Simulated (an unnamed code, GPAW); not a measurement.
# Cost against accuracy in the optics of SnO2 (model structure), part 2 of 2

Aim: to see which settings the spectrum of SnO2 (model structure) depends on, and what each costs. The structure is a model built here, which may or may not match a known phase. The cell is first relaxed with the unnamed code.

GPAW 26.7.0; DFT, PBE, plane-wave PAW (GPAW data sets), scalar-relativistic, RPA, optical limit.

So far. Step 6 (Local-field cutoff, 130 eV): The Im polarisability per area (base run) has a distinct peak at 17.0 eV.  Step 7 (Fewer bands): The static polarisability goes from 1.24 to 1.18 Å.

### Step 8. Another setting tried

In this try the input is made faulty on purpose, to show what that does.

Input file df.py:

```python
from gpaw.response.df import DielectricFunction

df = DielectricFunction('full.gpw', frequencies={'type': 'nonlinear', 'domega0': 0.03, 'omega2': 8},
                        ecut=30,
                        eta=0.2,
                        nbands=46,
                        truncation='2D',
                        txt='df.txt')
for direction in ['w']:
    df.get_polarizability(xc='RPA', direction=direction, filename=f'df_{direction}.csv')
```

Launch:

```bash
OMP_NUM_THREADS=1 python df.py
```

Numbers of over 12 decimals in the logs are rounded to 6 here.

Log:

```text
Using integrator: PointIntegrator
NonLinearFrequencyDescriptor(from 0.000 to 47.973 eV, 460 points)
Nonperiodic BCs:  [False False  True]
Using integrator: PointIntegrator
NonLinearFrequencyDescriptor(from 0.000 to 47.973 eV, 460 points)
Nonperiodic BCs:  [False False  True]

Calculating chi0 body with:
    Ground state adapter containing:
    Number of spins: 1
    Number of kpoints: 576
    Number of irreducible kpoints: 61
    Number of completely occupied states: 13
    Number of partially occupied states: 13

    Linear response parametrization:
    q_c: [0.0, 0.0, 0.0]
    Number of frequency points: 460
    Planewave cutoff: 30.0
    Number of bands: 46
    Number of planewaves: 83
    Broadening (eta): 0.2

Integrating chi0 body.

Symmetries of q_c:
    Direct symmetries (Uq -> q): 12
    Indirect symmetries (TUq -> q): 0
In total 12 allowed symmetries.

61 groups of equivalent kpoints. 89.409722% reduction.

Integral kind: spectral function

Calculating chi0 optical extensions with:
    Ground state adapter containing:
    Number of spins: 1
    Number of kpoints: 576
    Number of irreducible kpoints: 61
    Number of completely occupied states: 13
    Number of partially occupied states: 13

    Linear response parametrization:
    Number of frequency points: 460
    Planewave cutoff: 30.0
    Number of bands: 46
    Number of planewaves: 83
    Broadening (eta): 0.2
Integrating chi0 head and wings.

Symmetries of q_c:
    Direct symmetries (Uq -> q): 12
    Indirect symmetries (TUq -> q): 0
In total 12 allowed symmetries.

61 groups of equivalent kpoints. 89.409722% reduction.

Integral kind: spectral function wings

--- standard output ---
[traceback left out]
KeyError: 'w'
```

The run ended with an error.

The fault put into the input: a direction that is no axis.

The base run's input doesn't have this fault.

### Step 9. Scissors of 1 eV

The gap is opened by hand; the transitions move up and the static response falls.

df.py: that of step 8 with these lines changed.

```diff
@@ -7,4 +7,5 @@
                         truncation='2D',
+                        eshift=1,
                         txt='df.txt')
-for direction in ['w']:
+for direction in ['x']:
     df.get_polarizability(xc='RPA', direction=direction, filename=f'df_{direction}.csv')
```

Launch:

```bash
OMP_NUM_THREADS=1 python df.py
```

Log:

```text
Using integrator: PointIntegrator
NonLinearFrequencyDescriptor(from 0.000 to 47.973 eV, 460 points)
Nonperiodic BCs:  [False False  True]
Using integrator: PointIntegrator
NonLinearFrequencyDescriptor(from 0.000 to 47.973 eV, 460 points)
Nonperiodic BCs:  [False False  True]

Calculating chi0 body with:
    Ground state adapter containing:
    Number of spins: 1
    Number of kpoints: 576
    Number of irreducible kpoints: 61
    Number of completely occupied states: 13
    Number of partially occupied states: 13

    Linear response parametrization:
    q_c: [0.0, 0.0, 0.0]
[...]
Calculating chi0 optical extensions with:
    Ground state adapter containing:
    Number of spins: 1
    Number of kpoints: 576
    Number of irreducible kpoints: 61
    Number of completely occupied states: 13
    Number of partially occupied states: 13

    Linear response parametrization:
    Number of frequency points: 460
    Planewave cutoff: 30.0
    Number of bands: 46
    Number of planewaves: 83
    Broadening (eta): 0.2
Integrating chi0 head and wings.

Symmetries of q_c:
    Direct symmetries (Uq -> q): 12
    Indirect symmetries (TUq -> q): 0
In total 12 allowed symmetries.

61 groups of equivalent kpoints. 89.409722% reduction.

Integral kind: spectral function wings
```

Numbers from this step:

```
static polarisability along x : 1.099 Å
strongest absorbance peak     : 8.839 eV
peak absorbance               : 14.14 %
```

The runs together. Absorbance of the free sheet against photon energy; read off at these points:

```csv
photon energy (eV),base run (%),scissors of 1 eV (%)
0.00,0,0
0.50,0.00184,0.00111
1.00,0.00780,0.00459
1.50,0.0196,0.0110
2.00,0.0416,0.0216
2.50,0.0868,0.0389
3.00,0.215,0.0688
3.50,0.866,0.128
4.00,2.49,0.292
4.50,2.84,1.12
5.00,2.94,3.10
5.50,3.21,3.45
6.00,3.12,3.51
6.50,4.73,3.77
7.00,5.98,3.63
7.50,9.37,5.43
7.85,12.7,6.22
8.00,12.2,6.78
8.50,9.66,10.5
8.83,8.00,14.1
9.00,7.38,13.5
9.50,7.48,10.7
10.00,5.57,8.15
10.50,4.08,8.22
11.00,4.39,6.12
11.50,4.57,4.46
12.00,6.47,4.79
12.50,7.78,4.96
13.00,7.97,6.98
13.25,8.31,8.04
13.50,7.64,8.37
14.00,5.92,8.54
14.31,6.50,8.89
14.50,7.11,8.19
14.87,7.45,6.51
15.00,7.31,6.35
15.50,5.74,7.57
16.00,4.75,7.78
16.50,3.91,6.10
17.00,3.60,5.06
17.50,3.74,4.15
18.00,4.42,3.81
18.50,4.72,3.96
19.00,4.35,4.66
19.50,3.68,4.97
```

The static polarisability goes from 1.24 to 1.10 Å and the strongest peak goes from 7.84 to 8.84 eV.

### Step 10. The ladder

Missteps, static runs and runs along another axis are left out of this table.

The series side by side:

```csv
no.,run,static polarisability along x (Å)
1,"dielectric function, RPA",1.245
2,fewer bands,1.184
3,scissors of 1 eV,1.099
```

### Step 11. Outcome

| Item | Value |
| --- | --- |
| static polarisability along x | 1.24 Å |
| strongest absorbance peak | 7.84 eV |
| peak absorbance | 12.7 % |

What this shows: The static polarisability, missteps apart, moves most in “scissors of 1 eV” (-12 %) and “fewer bands” (-5 %). In the base run the highest peak of the absorbance is 12.7 % of normally incident light, at 7.84 eV (E ∥ x, up to 20 eV). Across the runs of step 10 the static polarisability along x runs from 1.10 Å (scissors of 1 eV) to 1.24 Å (dielectric function, RPA). Excitons and phonon-assisted transitions are missing; PBE gaps are as a rule too small, which pulls the onset down and the polarisability up. Spin-orbit coupling is left out although heavy atoms are present. The sum runs over mesh points, so small or evenly spaced maxima can still be ripples of the mesh. GPAW gives the polarisability directly, with the Coulomb interaction cut off across the sheet. In this version of GPAW the matrix elements of the optical limit are incomplete, which can lower ε − 1 by up to a tenth where first-row anions or d states rule, and shift it by more in d metals.

[Machine, clock and banner lines and Python warnings are left out of the logs.]

[Logs are printed without paths, hosts, clocks, repeated set-up lines and the standing remarks that a program may print on its own settings, such as how far it seeks lower states.]

[Hosts, paths, dates, database ids (printed as entryN), source tags and the programs' standing remarks are cut or masked in the printed files.]
